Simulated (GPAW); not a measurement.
# Cr L₃ ELNES/XANES of MgCr2O4 (Fd-3m) from DFT, part 2 of 3

What does one-electron theory with a core hole give for the Cr L₃ edge of MgCr2O4 (Fd-3m)?

GPAW 26.7.0; X-ray absorption from dipole matrix elements to empty bands, plane-wave PAW LDA+U.

So far. Step 2 (The field without a hole): The mesh shows a gap of 3.49 eV, so the hole is first treated in a charged cell, without the excited electron. Step 3 (Spectrum without a core hole, Cr atom 1): Main maxima below 29 eV (height): 1.7 eV (6.50), 10.2 eV (0.39) and 20.8 eV (0.45). At an L edge the dipole rule selects empty d (and weakly s) states on the absorber, and the strong line at the onset measures the empty part of its d band.

## (5) Spectrum with FCH, Cr atom 1

The holes are 5.9 Å apart. In GPAW the data set carries the hole's charge, so charge=0 means a charged cell and charge=-1 a neutral one. The excited electron is left out and a uniform background balances the charge. After the field has converged, empty bands are computed with the density fixed and the dipole matrix elements are summed.

Contents of xas.py:

```python
import numpy as np
from ase import Atoms
from ase.parallel import parprint, paropen
from gpaw import GPAW, PW, FermiDirac, Mixer, MixerDif, setup_paths
from gpaw.test import gen
setup_paths.insert(0, '.')
gen('Cr', name='fch2p', xcname='LDA', corehole=(2, 1, 1), write_xml=True)
from gpaw.mpi import world
world.barrier()

atoms = Atoms('Cr4Mg2O8',
    cell=[[0, 4.1644, 4.1644],
     [4.1644, 0, 4.1644],
     [4.1644, 4.1644, 0]],
    scaled_positions=[[0.125, 0.625, 0.125],
     [0.125, 0.125, 0.625],
     [0.625, 0.125, 0.125],
     [0.125, 0.125, 0.125],
     [0.75, 0.75, 0.75],
     [0.5, 0.5, 0.5],
     [0.886285, 0.886285, 0.341145],
     [0.363715, 0.908855, 0.363715],
     [0.886285, 0.886285, 0.886285],
     [0.908855, 0.363715, 0.363715],
     [0.886285, 0.341145, 0.886285],
     [0.363715, 0.363715, 0.908855],
     [0.341145, 0.886285, 0.886285],
     [0.363715, 0.363715, 0.363715]],
    magmoms=[3.0, -3.0, 3.0, -3.0, 0.0, 0.0, 0.0, 0.0, 0.0, 0.0, 0.0, 0.0, 0.0, 0.0],
    pbc=True)
atoms.calc = calc = GPAW(legacy_gpaw=True, mode=PW(500), xc='LDA', setups={'Cr': ':d,3', 0: 'fch2p:d,3'},
    kpts={'size': (3, 3, 3), 'gamma': True}, occupations=FermiDirac(0.02),
    charge=0, mixer=MixerDif(0.05, 8, 50), maxiter=150,
    convergence={'density': 0.0001}, txt='scf.txt')
energy = atoms.get_potential_energy() + calc.get_reference_energy()
ef = calc.get_fermi_level()
out = dict(energy=energy, fermi=ef, forces=atoms.get_forces().tolist(), magmoms=atoms.get_magnetic_moments().tolist())
parprint(f'all-electron energy {energy:.4f} eV, Fermi level {ef:.4f} eV')
ev = np.array([[calc.get_eigenvalues(k, s) for k in range(len(calc.get_ibz_k_points()))] for s in range(calc.get_number_of_spins())])
out['homo'], out['lumo'], out['counts'] = ev[ev < ef].max(), ev[ev > ef].min(), sorted(set((ev < ef).sum((0, 2)).tolist()))
out['filled'] = (ev[:, 0] < ef).sum(1).tolist()

from ase.units import Ha
from gpaw.xas import dipole_matrix_elements
nb = int(calc.get_number_of_electrons() / 2) + 109
top, nb = nb, nb + 8 + nb // 12
nscf = calc.fixed_density(kpts={'size': (3, 3, 3), 'gamma': True}, nbands=nb,
    convergence={'bands': top, 'eigenstates': 1e-5}, maxiter=60, txt='nscf.txt')
cell = atoms.cell.array
ops = [cell.T @ U.T @ np.linalg.inv(cell.T) for U in nscf.wfs.kd.symmetry.op_scc]
filled = [46, 46]  # bands filled in the ground state, by spin
E = np.arange(-6, 34, 0.1)
fwhm = np.interp(E, [4, 25], [0.9, 3.5])
Y, X, zero, highest = 0, 0, 1e9, 1e9
for spin in range(nscf.get_number_of_spins()):
    wfs = nscf.wfs
    A = dipole_matrix_elements(wfs.setups[0])
    eps = np.zeros((wfs.kd.nibzkpts, nb))
    d = np.zeros((3, A.shape[1], wfs.kd.nibzkpts, nb), complex)
    for kpt in wfs.kpt_u:
        if kpt.s == spin and 0 in kpt.P_ani:
            eps[kpt.k] = kpt.eps_n * Ha
            d[:, :, kpt.k] = (kpt.weight * wfs.nspins / 2) ** 0.5 * np.inner(A, kpt.P_ani[0])
    world.sum(eps)
    world.sum(d)
    T = np.einsum('amkn,bmkn->abkn', d, d.conj()).real
    T = sum(np.einsum('ai,ijkn,bj->abkn', R, T, R) for R in ops) / len(ops)
    empty = np.ones_like(eps, bool) & (np.arange(nb) >= filled[spin])
    zero, highest = min(zero, eps[empty].min()), min(highest, eps[:, top - 1].min())
    lines = [(eps, T, empty)] if spin == 0 else lines + [(eps, T, empty)]
for eps, T, empty in lines:
    f = np.einsum('aakn->akn', T).reshape(3, -1)
    x = eps.ravel() - zero
    w = np.interp(x, E, fwhm) / 2.35482
    g = np.exp(-0.5 * ((E[:, None] - x) / w) ** 2) / (w * (2 * np.pi) ** 0.5)
    Y = Y + (f * empty.ravel()) @ g.T
    X = X + (f * ~empty.ravel()) @ g.T
out.update(E=E.round(2).tolist(), xas=Y.tolist(), xes=X.tolist(), zero=zero, valid=highest - zero, nk=len(eps), nb=nb)
for i in range(0, len(E), 10):
    parprint(f'{E[i]:7.2f}', *(f'{v:10.3e}' for v in Y[:, i]))
import json
with paropen('out.json', 'w') as f:
    json.dump(out, f)
```

The run is started by

```console
$ OMP_NUM_THREADS=1 mpirun -n 4 gpaw python xas.py
```

Numbers of over 12 decimals in the logs are rounded to 6 here.

The program printed:

```text
Input parameters:
  convergence: {density: 0.0001}
  kpts: {gamma: True,
         size: (3, 3, 3)}
  maxiter: 150
  mixer: {backend: pulay,
          beta: 0.05,
          method: difference,
          nmaxold: 8,
          weight: 50}
  mode: {ecut: 500.0,
         name: pw}
  occupations: {fixmagmom: False,
                name: fermi-dirac,
                width: 0.02}
  setups: {0: fch2p:d,3,
           Cr: :d,3}

Initialize ...

[... PAW data sets ...]

Reference energy: -140599.990190  # eV

Spin-polarized calculation.
Initial magnetic moment: 0.000000

[... convergence settings ...]
Symmetries present (total): 2
  [... symmetry matrices ...]

27 k-points: 3 x 3 x 3 Monkhorst-Pack grid
10 k-points in the irreducible part of the Brillouin zone
       k-points in crystal coordinates                weights
   0:     0.00000000    0.00000000    0.00000000          1/27
   1:     0.00000000    0.33333333    0.00000000          2/27
   2:     0.33333333   -0.33333333    0.00000000          2/27
   3:     0.33333333   -0.33333333    0.33333333          4/27
   4:     0.33333333    0.00000000   -0.33333333          4/27
   5:     0.33333333    0.00000000    0.00000000          2/27
   6:     0.33333333    0.00000000    0.33333333          4/27
   7:     0.33333333    0.33333333   -0.33333333          2/27
   8:     0.33333333    0.33333333    0.00000000          2/27
   9:     0.33333333    0.33333333    0.33333333          4/27

Wave functions: Plane wave expansion
  Cutoff energy: 500.000 eV
  Number of coefficients (min, max): 3655, 3695
  Pulay-stress correction: 0.000000 eV/Ang^3 (de/decut=0.000000)
  Using FFTW library
  Wavefunction extrapolation:
    Improved wavefunction reuse through dual PAW basis

Occupation numbers: Fermi-Dirac:
  width: 0.0200  # eV

Eigensolver
   Davidson(niter=2)

Densities:
  Coarse grid: 32*32*32 grid
  Fine grid: 64*64*64 grid
  Total Charge: 1.000000

Density mixing:
  Method: difference
  Backend: pulay
  Linear mixing parameter: 0.05
  old densities: 8
  Width of damping distribution: 1.1
  Damping of long wavelength oscillations: 50

[... Hamiltonian set-up ...]
Number of atoms: 14
Number of atomic orbitals: 84
Number of bands in calculation: 60
Number of valence electrons: 92
Bands to converge: occupied

... initialized

Initializing position-dependent things.

Density initialized from atomic densities
Creating initial wave functions:
  60 bands from LCAO basis set

                          O
                   O
                       Mg
                     O
              O          O
                  O
                Mg  O
        Cr
             O
            Cr
             Cr
       Cr

Atomic positions and initial magnetic moments

Positions:
   0 Cr     3.123300    1.041100    3.123300    ( 0.0000,  0.0000,  3.0000)
   1 Cr     3.123300    3.123300    1.041100    ( 0.0000,  0.0000, -3.0000)
   2 Cr     1.041100    3.123300    3.123300    ( 0.0000,  0.0000,  3.0000)
   3 Cr     1.041100    1.041100    1.041100    ( 0.0000,  0.0000, -3.0000)
   4 Mg     6.246600    6.246600    6.246600    ( 0.0000,  0.0000,  0.0000)
   5 Mg     4.164400    4.164400    4.164400    ( 0.0000,  0.0000,  0.0000)
   6 O      5.111509    5.111509    7.381691    ( 0.0000,  0.0000,  0.0000)
[...]
11 O      5.299491    5.299491    3.029309    ( 0.0000,  0.0000,  0.0000)
  12 O      7.381691    5.111509    5.111509    ( 0.0000,  0.0000,  0.0000)
  13 O      3.029309    3.029309    3.029309    ( 0.0000,  0.0000,  0.0000)

Unit cell:
           periodic     x           y           z      points  spacing
  1. axis:    yes    0.000000    4.164400    4.164400    32     0.1503
  2. axis:    yes    4.164400    0.000000    4.164400    32     0.1503
  3. axis:    yes    4.164400    4.164400    0.000000    32     0.1503

  Lengths:   5.889351   5.889351   5.889351
[...]
Local magnetic moments:
   0 Cr ( 0.000000,  0.000000,  3.003715)
   1 Cr ( 0.000000,  0.000000, -2.792818)
   2 Cr ( 0.000000,  0.000000,  2.779756)
   3 Cr ( 0.000000,  0.000000, -2.792818)
   4 Mg ( 0.000000,  0.000000, -0.000012)
   5 Mg ( 0.000000,  0.000000, -0.000012)
   6 O  ( 0.000000,  0.000000, -0.015318)
   7 O  ( 0.000000,  0.000000,  0.003671)
   8 O  ( 0.000000,  0.000000, -0.015318)
   9 O  ( 0.000000,  0.000000, -0.001291)
  10 O  ( 0.000000,  0.000000,  0.003671)
  11 O  ( 0.000000,  0.000000, -0.015318)
  12 O  ( 0.000000,  0.000000, -0.001291)
  13 O  ( 0.000000,  0.000000, -0.015318)

Energy contributions relative to reference atoms: (reference = -140599.990190)

Kinetic:         -0.983019
Potential:      -34.992076
External:        +0.000000
XC:             -95.624375
Entropy (-ST):   -0.000000
Local:           +0.564330
SIC:             +0.000000
--------------------------
Free energy:   -131.035141
Extrapolated:  -131.035141

Spin contamination: 7.246363 electrons
Showing only first 2 kpts
                      Up                     Down
 Kpt  Band  Eigenvalues  Occupancy  Eigenvalues  Occupancy
  0    44      4.10262    1.00000      4.24071    1.00000
  0    45      4.10813    1.00000      4.39964    1.00000
  0    46      6.40868    0.00000      6.75942    0.00000
  0    47      6.58304    0.00000      6.85526    0.00000

  1    44      4.19777    1.00000      4.44072    1.00000
  1    45      4.30560    1.00000      4.56673    1.00000
  1    46      6.21493    0.00000      6.84552    0.00000
  1    47      6.23538    0.00000      6.97359    0.00000

Fermi level: 5.37348

Gap: 0.809 eV
Transition (v -> c):
  (s=1, k=8, n=45, [0.33, 0.33, 0.00]) -> (s=0, k=6, n=46, [0.33, 0.00, 0.33])
Direct/indirect transitions are different
Direct gap: 0.893 eV
Transition at: (s=1->0, k=8, n=45, [0.33, 0.33, 0.00])

Forces in eV/Ang:
  0 Cr    0.00000   -0.00000    0.00000
  1 Cr    0.00000    0.00000   -0.00000
  2 Cr   -0.00000    0.00000    0.00000
  3 Cr   -0.00000   -0.00000   -0.00000
  4 Mg   -0.26148    0.26148   -0.28790
  5 Mg    0.26148   -0.26148    0.28790
  6 O    -0.88170   -0.06283   -0.04329
[...]
11 O     0.88170    0.06283    0.04329
 12 O     0.01247   -0.01247   -0.79818
 13 O    -0.06283   -0.88170    0.04329
Scalar-relativistic atomic LDA calculation for Cr (Chromium, Z=24)
Core hole in 2p state (2p occupation: 5.0)
600 radial gridpoints.
|------------------------------------------------|
|------------------------------------------------|
[... the atom generator's iteration count ...]

Energy contributions:
-------------------------
Kinetic:    +1036.660298
XC:           -44.647593
Potential:  -2018.870194
-------------------------
Total:      -1026.857489

state      eigenvalue         ekin         rmax
-----------------------------------------------
1s^2.0 :  -218.311991   282.069173        0.042
2s^2.0 :   -26.098911    51.785430        0.242
2p^5.0 :   -22.422934    50.556995        0.195
3s^2.0 :    -3.271348    11.352439        0.758
3p^6.0 :    -2.226327     9.953505        0.768
3d^5.0 :    -0.587801     6.481888        0.749
4s^1.0 :    -0.431768     1.330775        2.433
4p^0.0 :    -0.267177     0.879045        2.975
-----------------------------------------------
(units: Bohr and Hartree)

Generating PAW setup
Kinetic energy of the core from tauc = 1009.446229084543
Cutoffs:
rc(s)=2.200
rc(p)=2.300
rc(d)=2.100
rc(vbar)=1.890
rc(comp)=2.100
rc(nct)=2.300

Kinetic energy of the core states: 1002.920085
Charge: 1.0
Core electrons: 17.0
Valence electrons: 6.0
Pseudo-core charge: 1.020813
Shape function alpha=2.268
Pseudo-electron charge 3.656141
state    eigenvalue         norm
--------------------------------
4s(1) :    -0.431768     1.006264
*s    :     0.568232
4p(0) :    -0.267177     0.992282
*p    :     0.732823
3d(5) :    -0.587801     0.325813
*d    :     0.412199
--------------------------------

Diagonalizing with gridspacing h=0.050

state   all-electron     PAW
-------------------------------
4s:      -0.431768    -0.431856
4p:      -0.267177    -0.267228
3d:      -0.587801    -0.588315
*f:                   -0.023167
-------------------------------
all-electron energy -140731.0253 eV, Fermi level 5.3735 eV
  -6.00  1.290e-57  1.290e-57  4.423e-58
  -5.00  3.046e-41  3.046e-41  1.107e-41
  -4.00  7.808e-28  7.808e-28  3.107e-28
  -3.00  2.200e-17  2.200e-17  1.003e-17
  -2.00  6.996e-10  6.996e-10  3.868e-10
  -1.00  2.742e-05  2.742e-05  1.926e-05
  -0.00  2.306e-03  2.306e-03  1.996e-03
[...]
31.00  2.372e-04  2.372e-04  2.370e-04
  32.00  3.163e-04  3.163e-04  3.160e-04
  33.00  4.064e-04  4.064e-04  4.060e-04
[key lines of the parts left out:]
Converged after 52 iterations.
Dipole moment: (-4.447372, -4.318697, -4.441924) |e|*Ang
```

Wall time 2.8 min (4 MPI ranks of Arm Neoverse V2, shared host); peak memory 0.45 GiB.

The Cr L₃ spectrum, Cr atom 1, full core hole (charged cell) (energy from the lowest empty level; intensity scaled to a mean of 1 over the first 20 eV):

| E (eV) | intensity |
| --- | --- |
| -2.00 | 0.00 |
| -1.25 | 0.00 |
| -0.50 | 0.52 |
| 0.25 | 3.83 |
| 1.00 | 9.44 |
| 1.75 | 6.42 |
| 2.50 | 3.35 |
| 3.25 | 0.28 |
| 4.00 | 0.21 |
| 4.75 | 0.10 |
| 5.50 | 0.03 |
| 6.25 | 0.05 |
| 7.00 | 0.09 |
| 7.75 | 0.07 |
| 8.50 | 0.04 |
| 9.25 | 0.05 |
| 10.00 | 0.08 |
| 10.75 | 0.11 |
| 11.50 | 0.19 |
| 12.25 | 0.31 |
| 13.00 | 0.37 |
| 13.75 | 0.34 |
| 14.50 | 0.30 |
| 15.25 | 0.29 |
| 16.00 | 0.27 |
| 16.75 | 0.24 |
| 17.50 | 0.21 |
| 18.25 | 0.19 |
| 19.00 | 0.21 |
| 19.75 | 0.25 |
| 20.50 | 0.31 |
| 21.25 | 0.36 |
| 22.00 | 0.39 |
| 22.75 | 0.41 |
| 23.50 | 0.40 |
| 24.25 | 0.38 |
| 25.00 | 0.35 |
| 25.75 | 0.32 |
| 26.50 | 0.29 |
| 27.25 | 0.28 |
| 28.00 | 0.26 |
| 28.75 | 0.25 |
| 29.50 | 0.23 |
| 30.25 | 0.24 |
| 31.00 | 0.27 |
| 31.75 | 0.33 |

Main maxima below 30 eV (height): 1.2 eV (9.83). 

The hole costs E(hole) − E(ground) = 570.79 eV, and the lowest empty level of the hole cell on the spectrum's mesh lies at 5.78 eV, which puts the zero at 576.57 eV. With the free-atom term of -3.23 eV for this edge, the photon energy is 573.34 eV.

## (6) Excitation energy, Cr atom 1

With the excited electron kept in the cell the system stays neutral, and the energy difference is an excitation energy by itself. In a small cell that electron takes up a good share of the lowest empty band, or all of one, which shifts the value from the true onset.

Changed against the first core-hole run: core hole to XCH, with the smearing that suits a partly filled band.

Contents of scf.py:

```python
import numpy as np
from ase import Atoms
from ase.parallel import parprint, paropen
from gpaw import GPAW, PW, FermiDirac, Mixer, MixerDif, setup_paths
from gpaw.test import gen
setup_paths.insert(0, '.')
gen('Cr', name='fch2p', xcname='LDA', corehole=(2, 1, 1), write_xml=True)
from gpaw.mpi import world
world.barrier()

atoms = Atoms('Cr4Mg2O8',
    cell=[[0, 4.1644, 4.1644],
     [4.1644, 0, 4.1644],
     [4.1644, 4.1644, 0]],
    scaled_positions=[[0.125, 0.625, 0.125],
     [0.125, 0.125, 0.625],
     [0.625, 0.125, 0.125],
     [0.125, 0.125, 0.125],
     [0.75, 0.75, 0.75],
     [0.5, 0.5, 0.5],
     [0.886285, 0.886285, 0.341145],
     [0.363715, 0.908855, 0.363715],
     [0.886285, 0.886285, 0.886285],
     [0.908855, 0.363715, 0.363715],
     [0.886285, 0.341145, 0.886285],
     [0.363715, 0.363715, 0.908855],
     [0.341145, 0.886285, 0.886285],
     [0.363715, 0.363715, 0.363715]],
    magmoms=[3.0, -3.0, 3.0, -3.0, 0.0, 0.0, 0.0, 0.0, 0.0, 0.0, 0.0, 0.0, 0.0, 0.0],
    pbc=True)
atoms.calc = calc = GPAW(legacy_gpaw=True, mode=PW(500), xc='LDA', setups={'Cr': ':d,3', 0: 'fch2p:d,3'},
    kpts={'size': (3, 3, 3), 'gamma': True}, occupations=FermiDirac(0.04),
    charge=-1, mixer=MixerDif(0.05, 8, 50), maxiter=150,
    convergence={'density': 0.0001}, txt='scf.txt')
energy = atoms.get_potential_energy() + calc.get_reference_energy()
ef = calc.get_fermi_level()
out = dict(energy=energy, fermi=ef, forces=atoms.get_forces().tolist(), magmoms=atoms.get_magnetic_moments().tolist())
parprint(f'all-electron energy {energy:.4f} eV, Fermi level {ef:.4f} eV')
ev = np.array([[calc.get_eigenvalues(k, s) for k in range(len(calc.get_ibz_k_points()))] for s in range(calc.get_number_of_spins())])
out['homo'], out['lumo'], out['counts'] = ev[ev < ef].max(), ev[ev > ef].min(), sorted(set((ev < ef).sum((0, 2)).tolist()))
out['filled'] = (ev[:, 0] < ef).sum(1).tolist()
import json
with paropen('out.json', 'w') as f:
    json.dump(out, f)
```

The run is started by

```console
$ OMP_NUM_THREADS=1 mpirun -n 4 gpaw python scf.py
```

The program printed:

```text
Input parameters:
  charge: -1
  convergence: {density: 0.0001}
  kpts: {gamma: True,
         size: (3, 3, 3)}
  maxiter: 150
  mixer: {backend: pulay,
          beta: 0.05,
          method: difference,
          nmaxold: 8,
          weight: 50}
  mode: {ecut: 500.0,
         name: pw}
  occupations: {fixmagmom: False,
                name: fermi-dirac,
                width: 0.04}
  setups: {0: fch2p:d,3,
[...]
*s    :     0.568232
4p(0) :    -0.267177     0.992282
*p    :     0.732823
3d(5) :    -0.587801     0.325813
*d    :     0.412199
--------------------------------

Diagonalizing with gridspacing h=0.050

state   all-electron     PAW
-------------------------------
4s:      -0.431768    -0.431856
4p:      -0.267177    -0.267228
3d:      -0.587801    -0.588315
*f:                   -0.023167
-------------------------------
all-electron energy -140724.7925 eV, Fermi level 6.8122 eV
[key lines of the parts left out:]
Converged after 43 iterations.
Dipole moment: (-4.372994, -4.080742, -4.361127) |e|*Ang
Free energy:   -124.802290
Fermi level: 6.81223
```

Elapsed: 78 s, on 4 MPI ranks; peak memory 0.34 GiB.

The total-energy difference is 577.02 eV. With the free-atom term of -3.23 eV for this edge, the photon energy is 573.79 eV.

(Continued in part 3 of 3.)

[Banner, clock and machine lines of the logs are left out without a mark of their own.]

[Logs are printed without paths, hosts, clocks, repeated set-up lines and the standing remarks that a program may print on its own settings, such as how far it seeks lower states.]

[Hosts, paths, dates, database ids (printed as entryN), source tags and the programs' standing remarks are cut or masked in the printed files.]

[Lists of maxima count a maximum above −3 eV only where it reaches 4 % of the highest in the window and stands out from its surroundings by 2 % of it (1.5 % where it reaches 55 %); shoulders and weaker maxima are passed over, and of the rest the first, up to two pre-edge ones and the few strongest are named.]
